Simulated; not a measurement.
All by the program, PBE, independent particles, with spin-orbit coupling, without spin polarisation; meshes and broadenings differ.

Q: Order these by Drude plasma energy along the first axis, lowest first.
A. ZrC (Fm-3m), 13.2 Å³ an atom
B. ZrB2 (P6/mmm), 10.2 Å³ an atom
C. Rh (Fm-3m), 13.7 Å³ an atom
D. Os (P6_3/mmc), 14.0 Å³ an atom

A: A (3.32 eV), B (4.43 eV), D (7.55 eV), C (9.82 eV).

For reference: Os, a metal, with a Drude term, main peak of the conductivity above 1 eV at 2.86 eV; ZrC, a metal, with a Drude term, main peak of the conductivity above 1 eV at 7.65 eV; ZrB2, a metal, with a Drude term, main peak of the conductivity above 1 eV at 9.99 eV; Rh, a metal, with a Drude term, main peak of the conductivity above 1 eV at 18.76 eV.

Measured cost of this study's runs, whether or not they are used above (cutoff 420 eV), on shared hosts:

| run | level | formula | atoms | k-mesh | dense mesh | hardware | wall time |
| --- | --- | --- | --- | --- | --- | --- | --- |
| SCF and bands | PBE | Os | 2 | 9×9×5 | – | 4 threads of Intel Xeon Platinum 8375C at 2.90GHz (Ice Lake) | 1.9 s |
| SCF and optical response | PBE, spin-orbit | Os | 2 | 12×12×7 | 15×15×8 | 4 threads of Intel Xeon Platinum 8375C at 2.90GHz (Ice Lake) | 9.9 min |
| SCF and bands | PBE | ZrC | 2 | 8×8×8 | – | 2 threads of Arm Neoverse V2 | 1.2 s |
| SCF and optical response | PBE, spin-orbit | ZrC | 2 | 11×11×11 | 14×14×14 | 2 threads of Arm Neoverse V2 | 4 min |
| SCF and bands | PBE | ZrB2 | 3 | 8×8×6 | – | 4 threads of Intel Xeon Platinum 8488C (Sapphire Rapids) | 0.54 s |
| SCF and optical response | PBE, spin-orbit | ZrB2 | 3 | 11×11×8 | 12×12×10 | 4 threads of Intel Xeon Platinum 8488C (Sapphire Rapids) | 8.5 min |
| SCF and bands | PBE | Rh | 1 | 10×10×10 | – | 4 threads of Arm Neoverse V2 | 1.7 s |
| SCF and optical response | PBE, spin-orbit | Rh | 1 | 13×13×13 | 16×16×16 | 4 threads of Arm Neoverse V2 | 23 s |
